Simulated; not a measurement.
# Quasiparticle gap of SiC (F-43m)

How far does one-shot GW move the PBE gap of SiC (F-43m)?

Calculated with an electronic-structure code; PBE, then G0W0 on it, plane waves, PAW.

**The experiments to reproduce.**

- Gap 2.39 eV: band gap at cryogenic temperature; bulk crystal (literature value) (quoted in “Silicon carbide diodes for neutron detection”, 2020, arxiv:2009.14696).

- Gap 2.4 eV: Tauc optical (indirect) gap of annealed polycrystalline 3C-SiC; UV-VIS spectroscopic ellipsometry, Tauc analysis; film (CVD ultrathin polycrystalline film, annealed, about 5 nm grains) (“On-Demand CMOS-Compatible Fabrication of Ultrathin Self-Aligned SiC Nanowire Arrays”, 2018, pmc:6267454).

## Step 1: Set-up

Symmetry: F-43m, No. 216, cubic system. The conventional cell has a = 4.358 Å, b = 4.358 Å, c = 4.358 Å, α = 90.00°, β = 90.00°, γ = 90.00°. Nearest to Si lie 4 C at 1.89 Å. Nearest to C lie 4 Si at 1.89 Å. Farther neighbours are not listed.

Structure file:

```cif
data_structure
_symmetry_space_group_name_H-M 'P 1'
_symmetry_Int_Tables_number 1
_cell_length_a 3.0816
_cell_length_b 3.0816
_cell_length_c 3.0816
_cell_angle_alpha 60.000
_cell_angle_beta 60.000
_cell_angle_gamma 60.000
_cell_volume 20.69
loop_
_atom_site_label
_atom_site_type_symbol
_atom_site_fract_x
_atom_site_fract_y
_atom_site_fract_z
_atom_site_occupancy
Si1 Si 0.00000 0.00000 0.00000 1
C2 C 0.25000 0.25000 0.25000 1
```

The cell and positions come from the Crystallography Open Database and are kept as given unless a step says otherwise. The default PAW set here is soft_2. Its files were made with PBE.

## Step 2: The PBE band structure

Levels along a band path and on the mesh show where this functional puts the band edges.

This step: DFT, PBE, plane waves, PAW.

Contents of input.yaml:

```yaml
crystal:
  lattice:
    - [0.0, 2.179, 2.179]
    - [2.179, 0.0, 2.179]
    - [2.179, 2.179, 0.0]
  atoms:
    - { symbol: Si, position: [0.0, 0.0, 0.0] }
    - { symbol: C, position: [0.25, 0.25, 0.25] }
kpoints:
  mp_grid: { grid: [10, 10, 10] }
  band_path:
    path:
      - [[0.0, 0.0, 0.0], [-0.5, -0.5, 0.0], [-0.375, -0.375, 0.25]]
      - [[-0.375, 0.0, 0.375], [0.0, 0.0, 0.0], [0.0, 0.0, 0.5], [-0.5, -0.25, 0.25], [-0.5, -0.5, 0.0]]
    npoints: 10
hamiltonian:
  xc: pbe
scf:
  occupations: { method: fermi_dirac, width: 0.02 }
  n_extra_bands: 4
output:
  eigenvalues: true
  write_density: true
  write_potential: true
  elf: true
  volumetric_format: npy
```

Started as:

```console
dft run input.yaml --threads 2 --pin off --max-ram 92160MiB --backend cuda --events-out ev --progress --plain --runs-dir out --devices 1 --max-vram 13GiB  # rebuilt from the run's record
```

Numbers of over 12 decimals in the logs are rounded to 6 here.

What it wrote:

```text
scf.n_extra_bands = 4 over 4 filled bands (N_el = 8.0): the run solves 8 bands
GPUs: using 1 of 1 available (devices: 1).
Engine: dft, x86_64-unknown-linux-gnu
Pseudopotentials: kind: paw
Pseudopotential: Si, paw, valence charge 4, recommended cutoff 420 eV (normal), Si.paw
Pseudopotential: C, paw, valence charge 4, recommended cutoff 420 eV (normal), C.paw
Functional definition: PBE
  parameter kappa = 0.804
  parameter beta = 0.066725
  exchange = pbe_x(kappa = kappa, mu = beta*pi^2/3)
  correlation = pbe_c(beta = beta)
device memory: the entry about to start is reckoned to put 1.0 GiB on a device that reports 77.4 GiB free (of which the cap on the GPU budget leaves the run 13.0 GiB)
GPU FFT provider: cuFFT
GPU libraries: cuBLAS 13.8.2, cuFFT 12.4.0, cuSOLVER 12.3.4
Crystal: 2 atoms, lattice volume = 20.692 Å³
Basis set: ecut = 420 eV, 411 PW (Γ)
Bands: 8, of which v1, the nominal top of the filled ones, is band 4 counted from 1 (3 counted from 0)
Symmetry: 24 space group operations
Space group: F-43m (ITA 216), of the structure as read, at distance tolerance 2.7e-5 Å
k-points: 47 of 1000 (time reversal used)
Non-local potential: Si, projectors of the file, l = 0: 2, l = 1: 2, l = 2: 2
Non-local potential: C, projectors of the file, l = 0: 2, l = 1: 2, l = 2: 1
PAW form: soft (Blöchl's): semilocal exchange-correlation on the pseudo side does not see the compensation charge
PAW one-centre angular grid: Si, 110 points (default); XC on 64 Gauss nodes
PAW one-centre angular grid: C, 110 points (default); XC on 64 Gauss nodes
Initial density: superposition of atomic densities (neutral atoms: chi_scale 0, normalization atom), corrected by the library's trained network
Initial wavefunctions: pseudopotential atomic-orbital guess
GPU buffer pool allocated for 13824 grid points (all kernels)
GPU transforms: local potential and band sums: pruned to the plane-wave sphere, on 24×24×24
Functional: x = pbe(κ = 0.804, μ = 0.219515), c = pbe(β = 0.066725)
SCF iter   1: F=—  HF=-887.156911 eV  |F-HF|=—  |Δ(HF+E_count)|=         —  Δρ=2.20e-3  dr2=1.02e-3  ethr=1.77e-3  ⟨swp⟩=6.0  Hψ=3097  notcnv=0
preconditioner: auto → none  [insulator: Δε(μ)=1.336 eV  Ē_g=14.040 eV  σ=0.020 eV  W_gap=1.00  n_scr=0 (ndim 8)  ℏωp=23.1 eV  f_vac=0.000  D(μ)=0.00/eV (n_scr^D=0)  ε∞_Penn≈3.7]
SCF iter   2: F=—  HF=-887.156959 eV  |F-HF|=—  |Δ(HF+E_count)|=   4.79e-5  Δρ=7.88e-4  dr2=7.29e-5  ethr=1.27e-5  ⟨swp⟩=2.4  Hψ=1068  notcnv=0
SCF iter   3: F=—  HF=-887.156966 eV  |F-HF|=—  |Δ(HF+E_count)|=   7.08e-6  Δρ=3.50e-4  dr2=6.41e-6  ethr=9.11e-7  ⟨swp⟩=2.7  Hψ=563  notcnv=0
SCF iter   4: F=—  HF=-887.156991 eV  |F-HF|=—  |Δ(HF+E_count)|=   2.51e-5  Δρ=3.60e-5  dr2=1.54e-7  ethr=8.01e-8  ⟨swp⟩=2.2  Hψ=544  notcnv=0
iter 5 did not close the SCF: its close was put off for the readings that it lacked (scf_convergence_deferred on its scf_iter line)
SCF iter   5: F=-887.156991 eV  HF=-887.156991 eV  |F-HF|=1.24e-9  |Δ(HF+E_count)|=   2.45e-7  Δρ=2.84e-6  dr2=1.08e-9  ethr=1.93e-9  ⟨swp⟩=2.0  Hψ=563  notcnv=0
SCF iter   6: F=-887.156991 eV  HF=-887.156991 eV  |F-HF|=4.17e-11  |Δ(HF+E_count)|=   3.09e-9  Δρ=4.29e-7  dr2=2.57e-11  ethr=1.35e-11  ⟨swp⟩=1.0  Hψ=1104  notcnv=0
SCF 1 converged in 6 iterations: F = -887.156991 eV  dr2 = 2.57e-11
  greatest PAW one-centre occupation: 0.645 electrons in one spin orbital (limit 2), on the C atom at site 1 (counted from 0), in its partial waves of l = 0
device memory: the entry about to start is reckoned to put 0.6 GiB on a device that reports 77.4 GiB free (of which the cap on the GPU budget leaves the run 13.0 GiB)
NSCF: frozen V_eff on 62 k-points, pencils in batches of 32, up to order 40
SCF converged after 6 iterations
Free energy (F): -887.156991 eV
Harris-Foulkes:  -887.156991 eV  (|F-HF|=4.17e-11)
Internal energy: -887.156991 eV  (E = F + TS)
E sigma→0 (E₀):  -887.156991 eV
Fermi energy:    10.160074 eV
--- Per-component energies (eV) ---
  E_band       = 28.694694
  E_kinetic    = 135.723491
  E_local      = -104.408739  (includes V_loc(G=0)·N_el)
  E_nonlocal   = 51.849436
  E_hartree    = 32.057425
  E_xc         = -105.503264
  E_vxc        = -109.369944  (∫ρ·V_xc dr)
  E_paw        = -612.091571  (= ΣΔE_a)
  E_vpaw       = -9.214384  (= ΣTr[D̂ρ^β])
  E_aug_tail   = 0.000011  (compensation charges beyond the density's cutoff)
  E_ewald      = -284.783780
  E_smearing   = -0.000000  (= −TS)
  E_closure    = 0.000000  (closes the sum)
  Σ components = -887.156991   (vs F -887.156991, Δ=0.00e0)
--- Band table (eV; the first three rows and the last of 47) ---
  k-point 0: bands = ["-5.9243", "9.4796", "9.4796", "9.4796", "15.6933", "16.7893", "16.7893", "16.7893"]
  k-point 1: bands = ["-5.7289", "8.4712", "9.3460", "9.3460", "15.9607", "17.0320", "17.0320", "17.0581"]
  k-point 2: bands = ["-5.1514", "6.3515", "9.0392", "9.0392", "15.6774", "17.3902", "17.3902", "18.2526"]
  k-point 46: bands = ["-0.6988", "2.3441", "4.6856", "4.9084", "14.1642", "17.5362", "19.5053", "20.6798"]
```

Run time: 3.1 s. Hardware: 1 × NVIDIA H100 80GB HBM3 (shared by 6 runs) with 2 threads of AMD EPYC 7R13 (Zen 3), shared host; peak memory 0.87 GiB; 2 s of CPU time.

The column dr2 measures how far the density is from self-consistency, as an energy; F and HF (Harris–Foulkes) agree once it is small.

Numbers from this step:

| Quantity | Value |
| --- | --- |
| filled bands | 4 |
| gap | 1.359 eV |
| valence top at | Γ |
| conduction bottom at | X |
| least direct gap | 4.546 eV |

Over mesh and path the gap is 1.359 eV, from k = Γ to k = (-0.500, -0.500, 0.000). The least direct gap found is 4.546 eV, at k = (-0.500, -0.500, 0.000).

Electronic bands along the path, in eV, zero at the top of the highest nominally filled band; v1 is the highest filled band, c1 the lowest empty one:

```
    point      v4     v3     v2     v1    c1    c2     c3     c4
        Γ  -15.40   0.00   0.00   0.00  6.21  7.31   7.31   7.31
  halfway  -13.81  -3.35  -1.93  -1.93  4.06  6.34  10.58  10.58
        X  -10.38  -7.80  -3.19  -3.19  1.36  4.33  14.02  14.02
  halfway  -10.33  -7.64  -4.22  -3.03  2.10  5.31  13.34  13.56
        U  -10.39  -7.27  -5.54  -2.59  3.11  7.77  11.84  12.45
jump to K  -10.39  -7.27  -5.54  -2.59  3.11  7.77  11.84  12.45
  halfway  -13.63  -4.48  -2.92  -0.54  6.77  7.83   8.25   9.04
        Γ  -15.40   0.00   0.00   0.00  6.21  7.31   7.31   7.31
  halfway  -14.21  -4.29  -0.61  -0.61  5.98  7.91   7.91   9.34
        L  -11.84  -8.53  -1.05  -1.05  5.43  7.23   7.23  10.04
  halfway  -11.19  -7.83  -3.71  -2.26  5.25  7.27  10.14  11.00
        W  -10.15  -7.02  -4.99  -4.68  5.21  9.44   9.46   9.77
  halfway  -10.28  -7.49  -4.07  -4.04  3.06  6.01  11.94  13.31
        X  -10.38  -7.80  -3.19  -3.19  1.36  4.33  14.02  14.02
```

The electronic bands as a text plot (rows in eV, shown from -8.0 to 7.3 only):

```
    7.0 |+++ ++          +      ++++++++        +++++++
    6.4 |+++   +        +      +     +++++++                 +
    5.7 |   +   +                           ++++++++++        +
    5.1 |    ++  +     +     ++                       ++++++
    4.4 |         +++++     +                               +  ++
    3.8 |      +           +                                 +
    3.2 |       +        ++
    2.5 |        +      +                                     +
    1.9 |         ++   +                                       +
    1.2 |           +++                                         +
    0.6 |
    0.0 |**                      **********
   -0.7 |  **                  **   **     *****
   -1.3 |   ***              **   ***    *      *****
   -1.9 |      *           **    *        *        * **
   -2.6 |    ** **      ***       **                *  *
   -3.2 |      *  ******        **         *         *  *      **
   -3.9 |                      *                      *       *
   -4.5 |       *      *     ** *           *          * *****
   -5.1 |        *      **  *  *             *          ****
   -5.8 |                 **
   -6.4 |         **         **               *
   -7.0 |                ****                           *****
   -7.7 |           *****                      *      **     ****
         Γ           X  U|K            Γ         L        W     X
```

ELF in the ac plane of a cell with a along [110], b along [-110] and c along [001] of the cube at fractional y = 0.000, with atoms of Si and C within 0.2 Å of it. It is the smooth field of the valence electrons, not physical close to the nuclei.

Ten even steps from '_' (0.02) to '@' (0.91), each cell a mean:
```
::**@@@@%%@@@@++::--%%@@%%%%@@%%--
--%%@@%%**%%@@%%--**@@@@####@@@@**
==%%@@++..++@@##==**%%##::::%%%%**
::++##++--++##++::--**##--==##**--
__::++######++::__..==######**==..
____--**##**--______..++####==..__
____..::--::__________..----..____
__________________________________
::::..______..::--::..________..::
==--::______::--==--::..____..::--
::::::::..::::::::::::::::::::::::
--::++**++**++::--::==**++++**--::
```
Columns run along a (6.2 Å), rows up along c (4.4 Å), edges of the conventional cell, whose origin can differ from the input's. Atoms in or near the plane, at fractional coordinates: Si at (0.50, 0.00), Si at (0.00, 0.00), C at (0.75, 0.75), C at (0.25, 0.75).

Electrostatic potential energy in the ac plane of a cell with a along [110], b along [-110] and c along [001] of the cube at fractional y = 0.000, with atoms of Si and C within 0.2 Å of it. With pseudopotentials it is smooth inside the atoms' cores, unlike the true potential.

Ten even steps from '_' (-58 eV) to '@' (13 eV), each cell a mean:
```
__--##%%%%%%##--__..++%%%%%%%%++..
==**%%++--**%%**==++####====####++
%%%%##::__::##%%%%%%%%++____++%%%%
@@@@%%--__--%%@@@@@@@@**....**@@@@
@@@@@@##**%%@@@@@@@@@@%%####%%@@@@
@@@@@@@@@@@@@@@@@@@@@@@@@@@@@@@@@@
@@@@@@@@@@@@@@@@@@@@@@@@@@@@@@@@@@
@@@@@@@@@@@@@@@@@@@@@@@@@@@@@@@@@@
@@@@@@@@@@@@@@@@@@@@@@@@@@@@@@@@@@
##%%@@@@@@@@@@######%%@@@@@@@@%%##
::==##@@@@@@##==::--**%%@@@@%%**--
__::##@@@@@@**::__..==%%@@@@%%==__
```
Columns run along a (6.2 Å; values clipped at the 3rd and 97th percentile), rows up along c (4.4 Å), edges of the conventional cell, whose origin can differ from the input's. Atoms in or near the plane, at fractional coordinates: Si at (0.50, 0.00), Si at (0.00, 0.00), C at (0.75, 0.75), C at (0.25, 0.75).

[end of part 1 of 2]

[Paths, hosts, dates, memory and timing lines, banners, echoed tables and standing remarks are left out of the program output.]

[Logs are printed without paths, hosts, clocks, repeated set-up lines and the standing remarks that a program may print on its own settings, such as how far it seeks lower states.]

[Runs of the session that timed out or met a known fault of the program may be left out.]

[Cells called generated may have been cut or substituted from an entry of the Crystallography Open Database or the Materials Project.]

[Hosts, paths, dates, database ids (printed as entryN), source tags and the programs' standing remarks are cut or masked in the printed files.]

[Where an RPA ε∞ is given, it is that of the G0W0 mesh and is not shown converged in it. Names of k-points follow the symmetry that the program found, which can be lower than the space group named. Band edges on a path are those of the sampled points; other points can move an edge, and change direct to indirect where valleys lie close.]

[Hybrid gaps are those of their k-mesh and are not shown converged in it.]
